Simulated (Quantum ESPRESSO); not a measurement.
# GaP: pressure against volume, fitted and tested on a withheld row

System: GaP, 1 Ga and 1 P in the cell, space group F-43m. From the study “GaP (F-43m): how pressure shifts the optical phonon”.

Method: DFT LDA, scalar-relativistic, plane waves, PseudoDojo norm-conserving pseudopotentials (Quantum ESPRESSO 7.5). Settings shared by all rows: cutoff 88 Ry, 8×8×8 k-mesh, fixed occupations, SCF threshold 1.00e-12 Ry.

Each row is one run; the cell is scaled evenly and the fractional positions agree within 0.0002.

Computed values, one withheld (times on 4 MPI ranks of AMD EPYC 9R14 (Zen 4), shared host):

```csv
volume (Å³/atom),pressure (GPa),time
18.372,6.39,6.5 s
18.958,2.94,6.4 s
19.545,0.00,5.8 s
20.131,?,7 s
20.717,-4.61,5.8 s
```

**Question.** Fit the rows given and predict the pressure at volume = 20.131 Å³/atom.

**Law.** The bulk modulus is B = −dP/d ln V, and it changes with volume, so the pressure is fitted as a parabola in u = ln(V/19.545). In symbols, P = c0 + c1 u + c2 u², with pressure in GPa.

**Fit.** Least squares on 4 rows gives c0 = -0.0072262, c1 = -90.7915 and c2 = 202.21.

```csv
volume (Å³/atom),u,computed,fit,computed − fit
18.372,-0.061892,6.39,6.387,0.003
18.958,-0.030493,2.94,2.949,-0.009
19.545,0,0.00,-0.007,0.007
20.717,0.058235,-4.61,-4.609,-0.001
```

At V = 19.545, where u = 0, the slope gives B = −dP/d ln V = 90.8 GPa. The fit crosses zero pressure at u = -8.0e-5, V = 19.54 Å³/atom.

**Prediction.** At volume = 20.131 Å³/atom, u = 0.029541, so the law predicts -2.513 GPa. The computed value is -2.49 GPa, 0.023 above the prediction (0.9 % of it). The row lies between fitted rows, so this is an interpolation.

[Host names and launcher messages were left out of these logs when they were recorded.]

[Logs are printed without paths, hosts, clocks, repeated set-up lines and the standing remarks that a program may print on its own settings, such as how far it seeks lower states.]

[Hosts, paths, dates, database ids (printed as entryN), source tags and the programs' standing remarks are cut or masked in the printed files.]
